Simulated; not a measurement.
# Angle-resolved view of the (001) face of WSi2 (12-atom slab)

How far below the vacuum do the levels of the (001) face of WSi2 (12-atom slab) lie, and where along the normal do they sit? Spin–orbit coupling is left out of the bands unless a step names it.

Method: DFT, PBE, plane-wave PAW, default files, scalar-relativistic.

Report form: the programs' logs are mostly left out.

## Step 1: The starting structure

The cell holds 12 atoms: 8 Si and 4 W. Its edges and angles: a = 3.214 Å, b = 3.214 Å, c = 30.333 Å, α = 90.0°, β = 90.0°, γ = 90.0°. It derives from Si2W. How the cell was made: stoichiometric; both faces alike. Regions: L1, 1 atom (1 Si); L2, 1 atom (1 W); L3, 1 atom (1 Si); mid, 2 atoms (2 Si); rest, 7 atoms (4 Si and 3 W). Vacuum lies along c.

## Step 2: Relaxing the atoms

Levels and vacuum steps follow bond lengths, so the atoms are relaxed first. 4 atoms are held to stand for the bulk.

input.yaml reads:

```yaml
crystal:
  lattice:
    - [3.2138, 0.0, 0.0]
    - [0.0, 3.2138, 0.0]
    - [0.0, 0.0, 30.33341494]
  atoms:
    - { symbol: Si, position: [0.5, 0.5, 0.736264446] }
    - { symbol: W, position: [1.0, 1.0, 0.693595908] }
    - { symbol: Si, position: [0.5, 0.5, 0.65092737] }
    - { symbol: Si, position: [1.0, 1.0, 0.607200507] }
    - { symbol: W, position: [0.5, 0.5, 0.564531969] }
    - { symbol: Si, position: [1.0, 1.0, 0.521863431] }
    - { symbol: Si, position: [0.5, 0.5, 0.478136569] }
    - { symbol: W, position: [1.0, 1.0, 0.435468031] }
    - { symbol: Si, position: [0.5, 0.5, 0.392799493] }
    - { symbol: Si, position: [1.0, 1.0, 0.34907263] }
    - { symbol: W, position: [0.5, 0.5, 0.306404092] }
    - { symbol: Si, position: [1.0, 1.0, 0.263735554] }
kpoints:
  mp_grid: { grid: [10, 10, 1] }
scf:
  occupations: { method: fermi_dirac, width: 0.05 }
  n_extra_bands: 11
hamiltonian:
  xc: pbe
  pseudopotentials: { kind: paw }
output:
  forces: true
  write_potential: true
  volumetric_format: []
relax:
  f_tol: 0.03
  max_steps: 45
  constraints: [{ sites: [4, 5, 6, 7] }]
```

Started as:

```
dft run input.yaml --threads 4 --pin off --max-ram 14336MiB --backend cpu --events-out ev --progress --plain --runs-dir out
```

The job ended after 48 s (4 threads of AMD EPYC (Zen 3), shared host; peak memory 0.94 GiB; 2.4 min of CPU time).

Step by step:

```csv
step,energy less that of the first step (eV),largest force component (eV/Å)
1,0.0000,0.5156
2,-0.0255,0.0928
3,-0.0263,0.0160
```

Forces are held to the 16 operations that the run works with; a distortion that breaks them can't arise in this run.

The atoms that moved most (Å):

```csv
atom,dx,dy,dz,length
Si4,0.000,0.000,0.036,0.036
Si9,0.000,0.000,-0.036,0.036
Si3,0.000,0.000,0.017,0.017
Si10,0.000,0.000,-0.017,0.017
Si12,0.000,0.000,0.012,0.012
Si1,0.000,0.000,-0.012,0.012
```

Final coordinates:

```cif
data_structure
_symmetry_space_group_name_H-M 'P 1'
_symmetry_Int_Tables_number 1
_cell_length_a 3.2138
_cell_length_b 3.2138
_cell_length_c 30.3334
_cell_angle_alpha 90.000
_cell_angle_beta 90.000
_cell_angle_gamma 90.000
_cell_volume 313.30
loop_
_atom_site_label
_atom_site_type_symbol
_atom_site_fract_x
_atom_site_fract_y
_atom_site_fract_z
_atom_site_occupancy
Si1 Si 0.50000 0.50000 0.73586 1
W2 W 0.00000 0.00000 0.69346 1
Si3 Si 0.50000 0.50000 0.65148 1
Si4 Si 0.00000 0.00000 0.60840 1
W5 W 0.50000 0.50000 0.56453 1
Si6 Si 0.00000 0.00000 0.52186 1
Si7 Si 0.50000 0.50000 0.47814 1
W8 W 0.00000 0.00000 0.43547 1
Si9 Si 0.50000 0.50000 0.39160 1
Si10 Si 0.00000 0.00000 0.34852 1
W11 W 0.50000 0.50000 0.30654 1
Si12 Si 0.00000 0.00000 0.26414 1
```

Numbers from this step:

```yaml
free_energy: -46626.6002 eV
energy_at_zero_smearing: -46626.5834 eV
smearing_term_ts: 0.03368 eV
fermi_energy: 6.437 eV
symmetry_operations: 16
work_function_upper_face: 4.492 eV
work_function_lower_face: 4.492 eV
```

The relaxation ends 2.2 meV an atom lower, with a largest force component of 0.016 eV/Å on the free atoms.

## Step 3: Bands by layer

This is the main run. States are solved along the surface zone's path and weighed by where they lie along the normal, since photoemission sees the top layers.

input.yaml reads:

```yaml
crystal:
  lattice:
    - [3.2138, 0.0, 0.0]
    - [0.0, 3.2138, 0.0]
    - [0.0, 0.0, 30.33341494]
  atoms:
    - { symbol: Si, position: [0.5, 0.5, 0.7358604125] }
    - { symbol: W, position: [1.0, 1.0, 0.6934618814] }
    - { symbol: Si, position: [0.5, 0.5, 0.6514808769] }
    - { symbol: Si, position: [1.0, 1.0, 0.6083963858] }
    - { symbol: W, position: [0.5, 0.5, 0.564531969] }
    - { symbol: Si, position: [1.0, 1.0, 0.521863431] }
    - { symbol: Si, position: [0.5, 0.5, 0.478136569] }
    - { symbol: W, position: [1.0, 1.0, 0.435468031] }
    - { symbol: Si, position: [0.5, 0.5, 0.3916036142] }
    - { symbol: Si, position: [1.0, 1.0, 0.3485191231] }
    - { symbol: W, position: [0.5, 0.5, 0.3065381186] }
    - { symbol: Si, position: [1.0, 1.0, 0.2641395875] }
kpoints:
  mp_grid: { grid: [12, 12, 1] }
scf:
  occupations: { method: fermi_dirac, width: 0.05 }
  n_extra_bands: 11
hamiltonian:
  xc: pbe
  pseudopotentials: { kind: paw }
output:
  forces: true
  write_potential: true
  volumetric_format: []
  dos:
    projected: true
    de: 0.05
    e_range: [-30, 12]
    method: { smearing: { sigma: 0.15, scheme: gaussian } }
  eigenstates:
    kpoints:
      - [0.5, 0.5, 0.0]
      - [0.46428571, 0.46428571, 0.0]
      - [0.42857143, 0.42857143, 0.0]
      - [0.39285714, 0.39285714, 0.0]
      - [0.35714286, 0.35714286, 0.0]
      - [0.32142857, 0.32142857, 0.0]
      # [... 26 more points ...]
      - [0.5, 0.4, 0.0]
      - [0.5, 0.45, 0.0]
    e_range: [-8.0, 4.0]
    unfold:
      supercell_matrix: [[1, 0, 0], [0, 1, 0], [0, 0, 1]]
      layers:
        axis: 3
        edges: [0.132272, 0.370061, 0.394077, 0.605923, 0.629938, 0.867727]
```

Elapsed: 50 s, on 4 threads; peak memory 1 GiB; 2.8 min of CPU time.

This step gave:

```yaml
free_energy: -46626.6023 eV
energy_at_zero_smearing: -46626.5844 eV
smearing_term_ts: 0.03568 eV
fermi_energy: 6.414 eV
zero_of_energy: Fermi level
share_of_occupied_states_in_no_projected_shell: 0.017 of the occupied states in the window
dos_at_the_fermi_level: 4.489 states/eV/cell
work_function_upper_face: 4.514 eV
work_function_lower_face: 4.514 eV
```

A(k,E), total over k along the path and E. Zero: Fermi level.

Ten even steps from '0' (0.2 eV⁻¹) to '9' (9.6 eV⁻¹), each cell a mean:
```
12543323343323243323223555665566521
22243123222333323221144100222332222
00123431122222123444430000022123100
00011211333434643112200000001210000
00111014211137873332100000000001100
22212220001155346222343111112222222
00000011111342224532224676554200000
00001222123632222342222212310121000
11222000145311111233221000130002211
65311123554333333445521111113101356
44335567544457776667898555664655544
33456654443454544443346787678664333
12345555544545443321222333222544411
66564212234443334122111111223364466
33432332235200001311322232210125443
01111111441000000122231000123456410
22322246411000000021121000013200332
23223442111121112112001212220000032
63234321100011111111111122112222236
64321000000000000001100122221111246
13111111110000000000111000000002331
00211000000111111110120000001221300
```
Columns: k along the path (Å⁻¹) from 0 to 3.34; rows upwards: E (eV) from -7.7 to 2.86.

A(k,E), top over k along the path and E. Zero: Fermi level.

Ten even steps from '0' (0.05 eV⁻¹) to '9' (2.62 eV⁻¹), each cell a mean:
```
12543322333323242211112544555566511
32233112122333323221144000112221223
00122321222222133444420000011122100
00011111555544643211100000001210000
00122115211148984432210000000001100
22222441001135455333455222233432222
00000122111252224422335899887410000
00012432223632222542222111111341000
01343100135311111244210000010014310
55310112444333333345422222111100255
44333444444345554456798656763433444
22334443343332223322234666567553222
12244677755434333321112222212333321
98776322232333333123101111222344589
44532322113100001311322222111135554
01111011330000000022321000123677410
22221234321100000021121000013211232
12223331111222222211002111220000021
32123321111111211110111211111111123
43210000000000000001000233211000134
01111111100000000000100000000002310
00110000000000000000110000112331100
```
Columns: k along the path (Å⁻¹) from 0 to 3.34; rows upwards: E (eV) from -7.7 to 2.86.

A(k,E), middle over k along the path and E. Zero: Fermi level.

Ten even steps from '0' (0.08 eV⁻¹) to '9' (4.26 eV⁻¹), each cell a mean:
```
12632313444223243324323656655556521
22353123222233323321135100322322222
00124431112222122322440000022123100
00012221011124532113200000001210000
00100012110015552221000000000000000
22111100001153236211111100000111122
00000000111532223643222453100000000
00000000114522222232112213400000000
10110000145211111223221000140000101
55321223753333333345521000115111355
34446789554457776678997434555867543
44577875443355655554457999877664444
11344322223555554322222333223645411
33232101224544344112011111223372223
22222222135210001300211233210014222
00111111551000000121131100122223200
11322357410000000031012000012100311
14223442000000000012001322320000041
73223311000000000012111122112333347
64321000000000000001200122221111236
23111111110000000000121000000001242
00211000001111111110110000000001300
```
Columns: k along the path (Å⁻¹) from 0 to 3.34; rows upwards: E (eV) from -7.7 to 2.86.

Peaks of A(k,E) at the labelled points: for each region the eleven nearest the zero at most, each over 6 % of that point's highest, and the highest may be left out; weight and spread sum the levels within three half widths or 0.3 eV, so near peaks share levels. Peaks of the spectral function, the first 40 of 83 rows:

```csv
point,weight on,E (eV),A (1/eV),weight near the peak,rms spread of levels (eV)
M,total,-6.42,6.837,8,0.26
M,total,-6.1,8.617,6,0.164
M,total,-5.24,4.798,2,0
M,total,-3.78,11.2,6,0.064
M,total,-2.7,4.988,2,0
M,total,-2.08,5.932,6,0.183
M,total,-1.74,8.181,6,0.183
M,total,0.26,4.394,2,0
M,total,2.16,4.54,2,0
M,top,-6.42,1.441,1.31,0.236
M,top,-6.1,1.324,1.076,0.175
M,top,-5.24,1.263,0.539,0
M,top,-3.76,4.26,2.192,0.055
M,top,-2.7,0.949,0.341,0
M,top,-2.08,1.62,1.578,0.169
M,top,-1.78,2.262,1.578,0.169
M,top,0.26,1.245,0.568,0
M,top,2.16,1.26,0.558,0
M,middle,-6.7,3.188,1.717,0.124
M,middle,-6.1,4.585,2.735,0.136
M,middle,-5.24,1.023,0.366,0
M,middle,-3.88,2.759,1.374,0.055
M,middle,-2.7,3.002,1.298,0
M,middle,-2.1,2.351,2.449,0.198
M,middle,-1.68,3.558,2.449,0.198
M,middle,0.26,1.571,0.71,0
M,middle,2.16,1.871,0.817,0
Γ,total,-3.3,5.232,4,0.163
Γ,total,-2.82,4.268,4,0.259
Γ,total,-2.5,6.402,7,0.251
Γ,total,-2.16,9.181,6,0.173
Γ,total,-1.5,5.035,2,0
Γ,total,-0.46,4.802,2,0
Γ,total,0.36,5.7,3,0.175
Γ,total,0.86,11.28,6,0.085
Γ,total,1.32,5.902,4,0.187
Γ,total,2.34,6.154,3,0.053
Γ,total,2.84,2.824,2,0.216
Γ,top,-5.62,1.04,0.799,0.143
Γ,top,-3.4,1.461,0.999,0.134
```

The DOS has structure finer than the step of the table below, so its rows give means over 1 eV, whole bins alone (the curve runs from -15.5 to 2.67 eV). Peaks (eV: height): total -9.0: 4.58, -4.5: 6.49, -2.2: 16.4, -0.3: 6.21; W 5d -2.2: 8.72, -0.2: 4.03; Si 3p -5.9: 2.36, -4.5: 3.21, -2.2: 6.55, 0.4: 2.26; Si 3s -10.8: 1.07, -9.0: 2.36, -8.0: 1.54, -7.3: 1.19; W 6s -12.3: 0.295, -10.0: 0.302, -4.5: 0.364, 2.5: 0.360.

* holds the states left over by the projection beside any projected weight of its own. Table of DOS by E, zero at the Fermi level; means over each step; values in states/eV/cell:

```csv
E (eV),total,W 5d,Si 3p,Si 3s,W 6s,W 6p*
-15,0,0,0,0,0,0
-14,0.0805,1.8e-4,0.00493,0.0444,0.0306,2.0e-4
-13,0.745,0.00641,0.124,0.395,0.213,0.00543
-12,1.33,0.0384,0.357,0.678,0.239,0.0189
-11,1.72,0.114,0.554,0.808,0.218,0.0284
-10,2.67,0.310,0.823,1.27,0.224,0.0477
-9,3.68,0.723,0.942,1.81,0.136,0.0651
-8,2.93,0.693,0.918,1.19,0.0897,0.0373
-7,2.56,0.666,1.05,0.707,0.109,0.0281
-6,3.65,0.919,1.89,0.573,0.209,0.0586
-5,4.56,1.45,2.14,0.640,0.247,0.0876
-4,5.56,2.17,2.50,0.499,0.244,0.148
-3,8.81,4.45,3.42,0.532,0.140,0.266
-2,10.8,5.97,4.09,0.340,0.0606,0.365
-1,3.96,2.31,1.16,0.359,0.0223,0.115
0,5.39,3.05,1.63,0.434,0.0630,0.214
1,3.18,1.22,1.38,0.377,0.0600,0.143
2,5.95,2.90,1.89,0.591,0.172,0.389
```

Sums over each group's atoms; a table of it gives point samples, which can step over narrow peaks. DOS of the group against E, zero at the Fermi level; 7 of 12 lines; values in states/eV:

```csv
E (eV),other layers: W 5d,other layers: Si 3p,layer 2: W 5d,middle: Si 3p,other layers: Si 3s,layer 1: Si 3p,layer 3: Si 3p
-15,0,0,0,0,0,0,0
-14,1.3e-5,1.9e-4,0,9.4e-5,0.00243,5.3e-5,9.0e-5
-13,0.00419,0.0549,0.00103,0.0393,0.232,0.00715,0.0152
-12,0.0297,0.186,0.00591,0.114,0.317,0.0145,0.0434
-11,0.0953,0.278,0.0192,0.204,0.383,0.0179,0.0830
-10,0.245,0.443,0.0638,0.289,0.680,0.0426,0.160
-9,0.617,0.485,0.180,0.280,1.11,0.0795,0.181
-8,0.604,0.612,0.236,0.232,0.558,0.0515,0.184
-7,0.493,0.470,0.145,0.296,0.397,0.0304,0.108
-6,0.825,1.03,0.259,0.833,0.372,0.125,0.300
-5,0.900,1.03,0.381,0.383,0.291,0.258,0.260
-4,1.14,1.14,0.427,0.421,0.255,0.317,0.286
-3,2.90,1.45,0.836,0.743,0.248,0.366,0.315
-2,4.80,2.16,1.72,1.40,0.160,0.432,0.574
-1,1.39,0.498,0.483,0.137,0.190,0.295,0.0862
0,1.97,0.680,1.01,0.115,0.189,0.462,0.0534
1,0.687,0.597,0.233,0.0898,0.154,0.415,0.0571
2,2.22,0.968,0.770,0.344,0.237,0.288,0.225
```

This run's widths, added to any smearing of the DOS itself: Gaussian 0.15 eV, Lorentzian 0.05 eV. The intensity by binding energy, zero at the Fermi level; values in % of the maximum within 13 eV:

```csv
binding energy (eV),21.2 eV,150 eV,1486.7 eV,5950 eV,9251.7 eV
-1.0,0.290,0.300,0.297,0.299,0.301
-0.5,0.640,0.616,0.648,0.651,0.654
0.0,20.7,17.0,20.5,20.6,20.6
0.5,40.5,39.8,41.0,41.2,41.3
1.0,22.6,27.5,23.9,23.9,24.1
1.5,32.1,31.5,32.7,32.7,32.7
2.0,76.9,74.4,76.5,76.4,76.2
2.5,89.3,88.9,90.6,90.9,91.1
3.0,44.4,51.1,46.2,46.5,47.2
3.5,39.4,50.3,41.2,41.5,42.5
4.0,19.6,37.1,22.0,22.4,23.9
4.5,26.6,51.0,29.4,30.0,31.9
5.0,16.4,36.2,19.4,19.7,21.4
5.5,12.9,29.7,15.8,16.2,17.7
6.0,14.1,39.0,18.0,18.1,19.8
6.5,7.58,20.9,9.79,10.1,11.4
7.0,8.23,22.4,11.6,11.6,12.6
7.5,9.33,28.3,13.8,13.7,14.9
8.0,11.2,38.9,18.2,18.1,20.0
8.5,6.90,27.4,12.3,12.3,13.7
9.0,11.1,47.1,21.3,21.4,24.1
9.5,8.30,36.9,16.3,16.7,19.2
10.0,4.97,32.1,12.2,12.9,15.6
10.5,2.67,19.6,7.18,7.87,9.84
11.0,2.04,18.6,6.64,7.38,9.39
11.5,-,15.4,5.35,6.02,7.78
12.0,-,14.3,5.02,5.92,7.90
12.5,-,9.85,3.55,4.42,6.07
13.0,-,6.87,2.62,3.46,4.89
13.5,-,3.37,1.45,2.01,2.90
14.0,-,0.269,0.119,0.150,0.203
14.5,-,0.115,0.0527,0.0595,0.0736
15.0,-,0.0830,0.0397,0.0435,0.0522
15.5,-,0.0658,0.0324,0.0349,0.0411
```

Maxima picked by a test of local sharpness, so broad peaks and shoulders can be missing; peaks within 0.45 eV of a curve's cut are left out. Valence peaks, by row, the first 40 of 62 rows:

```csv
photon energy (eV),binding energy (eV),height (% of the maximum within 13 eV),main shell,its share (%)
21.2,9.25,13.11,W 5d,85.71
21.2,7.95,11.35,W 5d,87.31
21.2,7.3,11.67,W 5d,89.25
21.2,5.95,14.41,W 5d,89.45
21.2,5.25,17.76,W 5d,92.12
21.2,4.4,27.3,W 5d,93.56
21.2,3.2,45.01,W 5d,96.13
21.2,2.2,100,W 5d,96.56
21.2,0.3,46.22,W 5d,97.5
150,11.95,14.85,Si 3s,68.62
150,11.55,16.11,Si 3s,66.67
150,10.8,22.86,Si 3s,63.59
150,10,32.38,Si 3s,64.85
150,9.2,48.17,Si 3s,69.67
150,9.05,48.49,Si 3s,70.02
150,8,39.19,Si 3s,63.29
150,7.3,33.61,Si 3s,53.18
150,5.9,40.42,Si 3p,56.46
150,5.25,38.87,Si 3p,56.81
150,4.5,51.39,Si 3p,66.01
150,3.3,53.71,Si 3p,62
150,2.2,100,Si 3p,64.57
150,0.4,41.08,Si 3p,50.42
1487,11.95,5.211,Si 3s,74.08
1487,11.55,5.597,Si 3s,71.75
1487,10.8,8.214,Si 3s,65.01
1487,9.25,23.44,Si 3s,49.16
1487,8,18.3,W 5d,51.57
1487,7.3,17.02,W 5d,59.44
1487,5.9,18.71,W 5d,66.42
1487,5.25,21.5,W 5d,73.24
1487,4.45,29.94,W 5d,81.62
1487,3.2,46.57,W 5d,89.67
1487,2.25,100,W 5d,93.44
1487,0.3,46,W 5d,93.67
5950,12.7,4.786,Si 3s,58.09
5950,11.95,6.131,Si 3s,61.86
5950,11.6,6.335,Si 3s,62.29
5950,10.8,9.004,Si 3s,58.1
5950,9.25,23.76,Si 3s,47.26
```

From the Fermi level. Table of planar mean, electrostatic potential by z:

z (Å), planar mean, electrostatic potential (eV) and a bar from the least value:
```
        0        4.5 ##############################
        1        4.5 ##############################
        2        4.5 ##############################
        3        4.5 ##############################
        4        4.5 ##############################
        5        4.5 ##############################
        6        4.3 ##############################
        7        1.9 ##########################
        8      -10.6 #######
        9      -14.1 ##
       10      -11.2 ######
       11       -8.9 ##########
       12      -10.9 #######
       13      -14.6 #
       14      -10.7 #######
       15       -8.2 ###########
       16      -11.0 #######
       17      -15.2 
       18      -10.1 ########
       19       -8.2 ###########
       20      -11.0 #######
       21      -15.4 
       22      -10.9 #######
       23       -1.7 #####################
       24        4.1 #############################
       25        4.5 ##############################
       26        4.5 ##############################
       27        4.5 ##############################
       28        4.5 ##############################
       29        4.5 ##############################
       30        4.5 ##############################
```

The intensity has structure finer than the step of the table below, so its rows give means over 1 eV, whole bins alone (the curve runs from -15.5 to 1.38 eV). Peaks (eV: height): Si K-beta -2.3: 100.0; Si K-beta, E along x -2.3: 108; Si K-beta, E along y -2.3: 108; Si K-beta, E along z -2.4: 85.0, -0.4: 49.2; Si L2,3 -9.1: 99.8, -8.0: 66.9, -5.9: 36.3.

Shapes are the site's partial DOS without matrix elements, which overweights lines from ligand s bands. Intensity against emission energy less the core level's binding energy, zero at the Fermi level; means over each step; values in % of the unpolarised maximum:

```csv
emission energy less the core level's binding energy (eV),Si K-beta,"Si K-beta, E along x","Si K-beta, E along y","Si K-beta, E along z","Si L2,3",W L-beta5
-15,0.568,0.557,0.557,0.587,0.0428,7.16
-14,1.10,1.07,1.07,1.16,2.11,8.86
-13,3.72,3.72,3.72,3.72,17.7,11.3
-12,8.22,8.62,8.62,7.43,30.1,14.6
-11,12.8,13.3,13.3,11.9,36.3,19.2
-10,18.3,16.9,16.9,21.1,57.1,24.9
-9,20.9,16.1,16.1,30.5,80.2,31.4
-8,22.0,18.6,18.6,28.8,53.5,38.5
-7,26.2,25.7,25.7,27.3,31.5,46.9
-6,40.0,41.4,41.4,37.3,25.7,57.7
-5,47.5,48.6,48.6,45.1,28.4,71.3
-4,55.7,60.0,60.0,47.1,22.4,86.2
-3,73.6,77.4,77.4,66.0,23.6,97.5
-2,77.3,83.6,83.6,64.5,15.4,97.7
-1,31.5,27.4,27.4,39.4,15.9,85.1
0,17.3,10.8,10.8,28.8,7.25,66.2
```

(Continued in part 2 of 2.)

[Logs are printed without paths, hosts, clocks, repeated set-up lines and the standing remarks that a program may print on its own settings, such as how far it seeks lower states.]

[Hosts, paths, dates, database ids (printed as entryN), source tags and the programs' standing remarks are cut or masked in the printed files.]

[Maps of the electrostatic potential energy from the program leave out the sawtooth potential of an applied field or a dipole correction, so their vacuum need not be flat; work functions include it.]
